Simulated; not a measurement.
## The hydrogen on a lattice site H_Cl in NaCl (Fm-3m) at charge −1

How does the lattice of NaCl (Fm-3m) respond to H_Cl at charge −1, and which states lie at the filling edge? The model is a cell of 54 host atoms with 1 Cl taken out and 1 H put in.

Method: plane-wave PAW DFT, PBEsol and r2SCAN; relaxation and single points of a defect supercell at fixed charge in a uniform background.

This is a report of a sequence of runs, with most program output left out.

## Step 1: The starting structure

The cell holds 54 atoms: 27 Na, 26 Cl and 1 H. Cell: a = 11.883 Å, b = 11.883 Å, c = 11.883 Å, α = 60.0°, β = 60.0°, γ = 60.0°. It derives from NaCl (space group Fm-3m). Nearest the centre at fractional (0.500, 0.500, 0.500): H28 at 0.00 Å, Na51 at 2.80 Å, Na47 at 2.80 Å, Na35 at 2.80 Å, Na45 at 2.80 Å, Na29 at 2.80 Å, Na33 at 2.80 Å, Cl10 at 3.96 Å. The cell carries charge −1.

Structure file:

```xyz
54
Lattice="0.0000 8.4029 8.4029 8.4029 0.0000 8.4029 8.4029 8.4029 0.0000" Properties=species:S:1:pos:R:3 pbc="T T T"
Na    0.0000    0.0000    0.0000
Cl    2.8010    2.8010    2.8010
Na    2.8010    2.8010    0.0000
Cl    5.6019    5.6019    2.8010
Na    5.6019    5.6019    0.0000
Cl    8.4029    8.4029    2.8010
Na    2.8010    0.0000    2.8010
Cl    5.6019    2.8010    5.6019
Na    5.6019    2.8010    2.8010
Cl    8.4029    5.6019    5.6019
Na    8.4029    5.6019    2.8010
Cl   11.2038    8.4029    5.6019
Na    5.6019    0.0000    5.6019
Cl    8.4029    2.8010    8.4029
Na    8.4029    2.8010    5.6019
Cl   11.2038    5.6019    8.4029
Na   11.2038    5.6019    5.6019
Cl   14.0048    8.4029    8.4029
Na    0.0000    2.8010    2.8010
Cl    2.8010    5.6019    5.6019
Na    2.8010    5.6019    2.8010
Cl    5.6019    8.4029    5.6019
Na    5.6019    8.4029    2.8010
Cl    8.4029   11.2038    5.6019
Na    2.8010    2.8010    5.6019
Cl    5.6019    5.6019    8.4029
Na    5.6019    5.6019    5.6019
H     8.4029    8.4029    8.4029
Na    8.4029    8.4029    5.6019
Cl   11.2038   11.2038    8.4029
Na    5.6019    2.8010    8.4029
Cl    8.4029    5.6019   11.2038
Na    8.4029    5.6019    8.4029
Cl   11.2038    8.4029   11.2038
Na   11.2038    8.4029    8.4029
Cl   14.0048   11.2038   11.2038
Na    0.0000    5.6019    5.6019
Cl    2.8010    8.4029    8.4029
Na    2.8010    8.4029    5.6019
Cl    5.6019   11.2038    8.4029
Na    5.6019   11.2038    5.6019
Cl    8.4029   14.0048    8.4029
Na    2.8010    5.6019    8.4029
Cl    5.6019    8.4029   11.2038
Na    5.6019    8.4029    8.4029
Cl    8.4029   11.2038   11.2038
Na    8.4029   11.2038    8.4029
Cl   11.2038   14.0048   11.2038
Na    5.6019    5.6019   11.2038
Cl    8.4029    8.4029   14.0048
Na    8.4029    8.4029   11.2038
Cl   11.2038   11.2038   14.0048
Na   11.2038   11.2038   11.2038
Cl   14.0048   14.0048   14.0048
```

Known beforehand: the electronic dielectric constant, 2.56, and the static one, 6.02, from a response run on this crystal (DFPT, PBEsol) at that run's own cell.

The cell's shortest repeat is 11.9 Å.

The total moment is held at 1 μB.

## Step 2: Relaxing the atoms, PBEsol

Random displacements of about 0.05 Å break the site symmetry at the start, so that the relaxation can reach a distorted minimum if there is one. Forces are taken at one point at (¼, ¼, ¼). The cell holds 1 electron more than the neutral one, with a uniform background that keeps it neutral on the whole. The electron count is odd, so at least one spin is unpaired; this run locks the moment at 1 μB.

File qm1_M1.relax/input.yaml:

```yaml
crystal:
  lattice:
    - [0.0, 2.80096063, 2.80096063]
    - [2.80096063, 0.0, 2.80096063]
    - [2.80096063, 2.80096063, 0.0]
  atoms:
    - { symbol: Na, position: [0.0, 0.0, 0.0] }
    - { symbol: Cl, position: [0.5, 0.5, 0.5] }
  supercell: [3, 3, 3]
  defects: [{ substitution: { at: 27, symbol: H } }]
total_charge: -1
basis:
  ecutwfc: 420
  xc_grid: 2
hamiltonian:
  xc: pbesol
  pseudopotentials: { kind: paw, paw: { folder: soft_1 }, xc_functional: pbe }
kpoints:
  mp_grid: { grid: [1, 1, 1], shift: [0.25, 0.25, 0.25] }
magnetization:
  spin_polarized: true
  initial_magnetization: 1
  spin_locking: { lock_magnetization: hard }
scf:
  occupations: { method: fixed }
  max_iter: 60
output:
  forces: true
  charged_corrections: { epsilon: 2.56, static_epsilon: 6.02 }
relax:
  f_tol: 0.02
  max_steps: 80
  random_displacement: { amplitude: 0.05, seed: 4404 }
checkpoint:
  write: "../qm1_M1.relax.run"
  compress: false
  write_wavefunctions: true
  write_every: 100000
```

The run is started by

```
> dft run input.yaml --threads 4 --pin off --max-ram 7536MiB --backend cpu --events-out ev --progress --plain --runs-dir out
```

Wall time 89 s (4 threads of Arm Neoverse V2, shared host); peak memory 3.3 GiB.

Relaxation path:

```tsv
step	energy less that of the first step (eV)	largest force component (eV/Å)
1	0.0000	0.2293
2	-0.1646	0.0848
3	-0.1935	0.0073
4	-0.1935	0.0072
```

The atoms that moved most (Å, from the sites as typed, ahead of the random displacement, the mean shift of all atoms taken out):

```tsv
atom	dx	dy	dz	length
Na45	0.130	-0.002	-0.002	0.130
Na29	-0.001	0.000	0.130	0.130
Na33	-0.002	0.117	-0.002	0.117
Na35	-0.114	0.001	0.001	0.114
Na51	0.001	0.000	-0.113	0.113
Na47	0.001	-0.112	-0.001	0.112
Cl38	0.031	0.001	0.001	0.031
Cl6	0.002	0.002	0.029	0.029
```

The largest force component ends at 0.0072 eV/Å, within the tolerance of 0.02 eV/Å. The energy fell by 0.19 eV, counted from the randomly displaced start.

Neighbours of H28 at the end:

```tsv
atom	distance (Å)
Na29	2.656
Na45	2.664
Na33	2.684
Na47	2.689
Na35	2.695
Na51	2.703
Cl22	3.920
Cl10	3.925
Cl24	3.926
Cl12	3.929
Cl26	3.931
Cl40	3.931
Cl30	3.940
Cl44	3.944
Cl16	3.944
Cl46	3.944
```

## Step 3: Single point

Defect states can disperse in a cell of this size, so the energy is taken again at a 2×2×2 shifted mesh, on the relaxed structure. This run also reports how far each state near the gap is spread, and the spin density at the nuclei.

The sampling is now a 2×2×2 shifted mesh.

File qm1_M1.point/input.yaml:

```yaml
crystal:
  checkpoint: "../qm1_M1.relax.run"
  host: checkpoint
total_charge: -1
basis:
  ecutwfc: 420
  xc_grid: 2
hamiltonian:
  xc: pbesol
  pseudopotentials: { kind: paw, paw: { folder: soft_1 }, xc_functional: pbe }
kpoints:
  mp_grid: { grid: [2, 2, 2], shift: [0.5, 0.5, 0.5] }
magnetization:
  spin_polarized: true
  initial_magnetization: 1
  spin_locking: { lock_magnetization: hard }
scf:
  occupations: { method: fermi_dirac, width: 0.01 }
  max_iter: 60
output:
  forces: true
  eigenvalues: true
  charged_corrections:
    epsilon: 2.56
    static_epsilon: 6.02
    defect_position: [0.5, 0.5, 0.5]
  eigenstates: { localisation: true }
  populations: true
  efg: {}
  band_densities: [{ bands: [v1, v1] }, { bands: [c1, c1] }]
  write_density: true
  write_potential: true
  volumetric_format: npy
checkpoint:
  read: "../qm1_M1.relax.run"
  write: "../qm1_M1.point.run"
  compress: false
  write_wavefunctions: false
  write_every: 100000
```

Run time: 2.8 min. Hardware: 4 threads; peak memory 5.9 GiB; 11 min of CPU time.

Under PBEsol at a 2×2×2 shifted mesh the largest force component on this structure is 0.04 eV/Å.

From eigenstates.tsv, first k-point; energies on the run's zero. The participation number counts the atoms that a state is spread over, of 54; bands count from 0.

```tsv
spin	band	energy (eV)	occupation	participation	largest share on	share
down	207	0.803	1.00	20.7	Cl38	0.08
down	208	0.835	1.00	23.6	Cl42	0.08
down	209	0.836	1.00	23.3	Cl6	0.08
down	210	0.953	1.00	25.3	Cl14	0.06
down	211	0.954	1.00	25.3	Cl38	0.06
down	212	2.297	1.00	1.8	H28	0.75
down	213	6.309	0.00	52.3	Na1	0.03
down	214	7.362	0.00	46.1	H28	0.05
down	215	7.689	0.00	25.8	H28	0.10
down	216	7.690	0.00	25.8	H28	0.10
down	217	7.931	0.00	45.0	H28	0.06
up	208	0.828	1.00	23.6	Cl42	0.08
up	209	0.828	1.00	23.4	Cl6	0.08
up	210	0.946	1.00	25.3	Cl14	0.06
up	211	0.947	1.00	25.3	Cl38	0.06
up	212	2.256	1.00	1.8	H28	0.74
up	213	6.245	1.00	52.3	Na1	0.03
up	214	7.305	0.00	46.8	H28	0.05
up	215	7.613	0.00	25.0	H28	0.10
up	216	7.614	0.00	25.1	H28	0.10
up	217	7.869	0.00	45.4	H28	0.06
up	218	7.975	0.00	42.2	Na1	0.07
```

Löwdin populations of the atoms near the centre, and their excess over far atoms of the same element, which can also hold differences between inequivalent host sites (the log counts sites from 0):

```tsv
atom	distance from the centre (Å)	electrons	excess
H28	0.02	1.542	-
Na29	2.67	8.356	0.015
Na45	2.68	8.356	0.015
Na33	2.68	8.356	0.014
Na35	2.68	8.355	0.014
Na51	2.69	8.355	0.014
Na47	2.69	8.355	0.014
Cl34	3.93	7.656	0.000
```

The atoms' spheres hold 0.31 of the 1 μB, none over 0.02 μB.

Isotropic hyperfine couplings from the contact spin densities (Fermi contact term with core polarisation, no dipolar part), the largest:

```tsv
atom	isotope	distance from the centre (Å)	contact spin density (e/Å³)	A (MHz)
Cl54	35Cl	6.86	0.915	59.4
Cl2	35Cl	6.85	0.908	59.0
Cl32	35Cl	3.93	0.894	58.1
Cl16	35Cl	3.93	0.893	58.0
Cl44	35Cl	3.94	0.890	57.8
Cl40	35Cl	3.94	0.887	57.6
Cl12	35Cl	3.93	0.885	57.5
Cl24	35Cl	3.94	0.883	57.4
Cl50	35Cl	5.57	0.826	53.6
Cl18	35Cl	5.57	0.825	53.6
```

Spin density in the ac plane at fractional y = 0.500, through the centre, with atoms of Cl and H within 0.45 Å of it.

Ten even steps from '0' (-0.37 × 1e-3 e/Å³) to '9' (7.13 × 1e-3 e/Å³), each cell a mean:
```
221111122211111111122111111122222
210000011211000000112211000001222
210123101111002431011210013310122
210144310111102433201111013332012
211023210011110112210111101243101
121100000012211000000111110011001
122111000122222110000111211100001
111111111222222111111111111111111
111111122222222111111111111112221
100000012222222211011110000001122
100243001122222331001110002310112
110143100111112495111111001331011
111023310011111156321111100254101
121101110001110012222222110022101
122111000011111111222222221100001
111111111111111111222322222111111
111111111111100011222222111111111
110000011111000000122221000001122
100132001111001100011211001210112
110143210111101322101111002342011
221023430011110235410111102443001
222101210011211002210111110111001
222211000011221110000112211100012
222222111111111111111111111211222
```
Columns run along a (11.9 Å), rows up along c (11.9 Å). Atoms in or near the plane, at fractional coordinates: Cl at (0.17, 0.17), Cl at (0.17, 0.50), Cl at (0.17, 0.83), Cl at (0.50, 0.17), H at (0.50, 0.50), Cl at (0.50, 0.83), Cl at (0.83, 0.17), Cl at (0.83, 0.50), Cl at (0.83, 0.83).

Electrostatic potential energy in the ac plane at fractional y = 0.500, through the centre, with atoms of Cl and H within 0.45 Å of it. With pseudopotentials it is smooth inside the atoms' cores, unlike the true potential.

Ten even steps from '0' (-38 eV) to '9' (8 eV), each cell a mean:
```
999999999999999999999999999999999
999889999999998899999999988899999
998412589999984125899999841158999
999400038999984000489999840003899
999830005999998300169999983001699
999986337999999863479999998644799
999999999999999999999999999999999
999999999999999999999999999999999
999999999999999999999999999999999
999888999999999999999999988899999
998411489999999989999999831258999
999400038999999726999999830004899
999830005999999965999999983001699
999996447999999999999999998644799
999999999999999999999999999999999
999999999999999999999999999999999
999999999999999999999999999999999
999888999999998789999999987899999
998411589999984114899999831158999
998400038999994000389999840003899
999830016999998300169999983001699
999986447999999964479999998644799
999999999999999999999999999999999
999999999999999999999999999999999
```
Columns run along a (11.9 Å; values clipped at the 3rd and 97th percentile), rows up along c (11.9 Å). Atoms in or near the plane, at fractional coordinates: Cl at (0.17, 0.17), Cl at (0.17, 0.50), Cl at (0.17, 0.83), Cl at (0.50, 0.17), H at (0.50, 0.50), Cl at (0.50, 0.83), Cl at (0.83, 0.17), Cl at (0.83, 0.50), Cl at (0.83, 0.83).

Valence density in the ac plane at fractional y = 0.500, through the centre, with atoms of Cl and H within 0.45 Å of it. It is the smooth field of the valence electrons, not physical close to the nuclei.

Ten even steps from '0' (0.0 e/Å³) to '9' (1.6 e/Å³), each cell a mean:
```
000000000000000000000000000000000
001232100000012321000000133210000
002698620000037986200000379962000
002695873000027958720000279587200
000378895100003888951000037889510
000025774100000257741000002577410
000000121100000001210000000011100
000000000000000000000000000000000
000000000000000000000000000000000
001332100000000000000000133210000
002699630000001121000001379962000
002695883000001374100000279587200
000278895100000134200000038889510
000025774100000001100000002577410
000000111000000000000000000011100
000000000000000000000000000000000
000000000000000000000000000000000
001332100000013321000000233210000
003799620000037996300001379962000
002795872000027958730000279587200
000378895100002788951000037889510
000025774100000247641000002576410
000000111000000001110000000011100
000000000000000000000000000000000
```
Columns run along a (11.9 Å), rows up along c (11.9 Å). Atoms in or near the plane, at fractional coordinates: Cl at (0.17, 0.17), Cl at (0.17, 0.50), Cl at (0.17, 0.83), Cl at (0.50, 0.17), H at (0.50, 0.50), Cl at (0.50, 0.83), Cl at (0.83, 0.17), Cl at (0.83, 0.50), Cl at (0.83, 0.83).

## Step 4: Single point, r2SCAN

r2SCAN on the same structure is run to see how far the result rests on the functional, though not on the errors that semilocal functionals share; the sampling changes too, to one point at (¼, ¼, ¼), so differences hold both changes.

The sampling is now one point at (¼, ¼, ¼).

File qm1_M1.r2scan/input.yaml:

```yaml
crystal:
  checkpoint: "../qm1_M1.relax.run"
  host: checkpoint
total_charge: -1
basis:
  ecutwfc: 500
  xc_grid: 2
hamiltonian:
  xc: r2scan
  pseudopotentials: { kind: paw, paw: { folder: soft_1 } }
kpoints:
  mp_grid: { grid: [1, 1, 1], shift: [0.25, 0.25, 0.25] }
magnetization:
  spin_polarized: true
  initial_magnetization: 1
  spin_locking: { lock_magnetization: hard }
scf:
  occupations: { method: fermi_dirac, width: 0.01 }
  max_iter: 60
output:
  forces: true
  eigenvalues: true
  charged_corrections:
    epsilon: 2.56
    static_epsilon: 6.02
    defect_position: [0.5, 0.5, 0.5]
checkpoint:
  write: "../qm1_M1.r2scan.run"
  compress: false
  write_wavefunctions: false
  write_every: 100000
```

Run time: 1.7 min. Hardware: 4 threads; peak memory 4.5 GiB; 6.8 min of CPU time.

Under r2SCAN at one point at (¼, ¼, ¼) the largest force component on this structure is 0.01 eV/Å. Filled and empty levels lie 0.07 eV apart, against 0.07 eV under PBEsol at the same k-points.

The atoms' spheres hold 0.33 of the 1 μB, none over 0.02 μB.

From the caveats of place-levels on the PBEsol run of this state at a 2×2×2 shifted mesh, each cut to its opening words:

- charge −1 (1 μB): it parts from the run at its places by a charge that spreads by about 4.7 Å along one vector (1.7 Å or more is wide), by its potential at epsilon 2.56, taken [...]
- charge −1 (1 μB): a band-filling correction moves a carrier to the host's band edge, which changes its energy by -0.799 eV
- charge −1 (1 μB): its alignment with the host at atomic sites is doubtful: the cell is too small to show whether the defect's potential has decayed: take a larger one
- charge −1 (1 μB): its moments are held at its close (magnetization.spin_locking), by a field of 0.186 eV a Bohr magneton, and its energy and levels are of the state that this [...]

## Step 5: Results

| Property | Result |
| --- | --- |
| charge | −1 |
| total moment | 1.00 μB, locked in the input |
| energy gained in the first finished relaxation of this state as set up | 0.19 eV, from the randomly displaced start |
| largest displacement from the ideal sites (PBEsol) | 0.13 Å |
| neighbours of H28 (PBEsol) | Na 2.66, Na 2.66, Na 2.68, Na 2.69, Na 2.69, Na 2.70 Å |
| move of H28 off its site | 0.02 Å |
| states at the filling edge | highest filled above lowest empty |

What this shows: At charge −1 the cell relaxes by 0.19 eV from its start (a figure that depends in part on that start) in its first finished relaxation; after the last one (PBEsol) atoms stand up to 0.13 Å from the ideal sites. place-levels (PBEsol) holds charge −1 at 1 μB, and puts (0/−1) at 5.06 eV (with band filling) above the valence top, with a gap of 5.01 eV. The energy fell by 0.194 eV from the randomly displaced start; against the sites as typed, Na45 ends farthest off, by 0.13 Å, once the mean shift is taken out. Against a neutral run at the same places, place-levels reads the difference in charge as wide (4.68 Å where it is widest against the cell, wide from 1.68 Å); the carrier so read can be that of either run. Under PBEsol at a 2×2×2 shifted mesh, the highest filled level lies above the lowest empty one, over k-points or spin channels, under a smearing of 0.01 eV. Under PBEsol at a 2×2×2 shifted mesh, the place-levels run that reads this state adds a band-filling term of -0.80 eV, which it does where it finds carriers beyond a band edge of the host. Under PBEsol the spin or a carrier reads as spread out; as far as it is, those hyperfine couplings shrink as the cell grows and aren't those of a centre alone. Under r2SCAN at one point at (¼, ¼, ¼), the place-levels run that reads this state adds a band-filling term of -0.45 eV, which it does where it finds carriers beyond a band edge of the host. Limits: PBEsol makes the gap too small and tends to spread out bound carriers.

[Logs are printed without paths, hosts, clocks, repeated set-up lines and the standing remarks that a program may print on its own settings, such as how far it seeks lower states.]

[Hosts, paths, dates, database ids (printed as entryN), source tags and the programs' standing remarks are cut or masked in the printed files.]

[A defect's name tells the site on which it was built; relaxed atoms can leave that site.]

[For some hosts the program warned that the k-mesh of the response run may be too coarse for force constants and the static dielectric constant; such warnings are not shown here.]
